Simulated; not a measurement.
```cif
data_wcl6
_symmetry_space_group_name_H-M 'R-3:H'
_symmetry_Int_Tables_number 148
_cell_length_a 6.2353
_cell_length_b 6.2353
_cell_length_c 16.9553
_cell_angle_alpha 90.000
_cell_angle_beta 90.000
_cell_angle_gamma 120.000
_cell_volume 570.88
loop_
_atom_site_label
_atom_site_type_symbol
_atom_site_symmetry_multiplicity
_atom_site_Wyckoff_symbol
_atom_site_fract_x
_atom_site_fract_y
_atom_site_fract_z
_atom_site_occupancy
W1 W 3 a 0.00000 0.00000 0.00000 1
Cl1 Cl 18 f 0.66234 0.03149 0.25551 1
_calc_subject 'WCl6 (R-3) as a reference phase'
_calc_method 'plane-wave PAW DFT, PBEsol; relaxation of a reference phase for chemical potentials; PAW set soft_1'
_calc_program 'unnamed code'
_calc_settings 'cutoff 420 eV, 5×5×5 k-mesh, smearing width 0.01 eV, PAW set soft 1'
_calc_cost '1 run, 13 s in all on 4 threads of Arm Neoverse N1, shared host (the runs of this entry)'
_calc_formation_energy_from_w_bcc_and_cl_cl2_molecule '-0.931 eV/atom'
_calc_volume_per_atom_start_and_end '27.28 and 27.18 Å³'
_calc_cell_vectors_at_the_end_lengths '6.701, 6.701, 6.701 Å'
```

[Logs are printed without paths, hosts, clocks, repeated set-up lines and the standing remarks that a program may print on its own settings, such as how far it seeks lower states.]

[Hosts, paths, dates, database ids (printed as entryN), source tags and the programs' standing remarks are cut or masked in the printed files.]
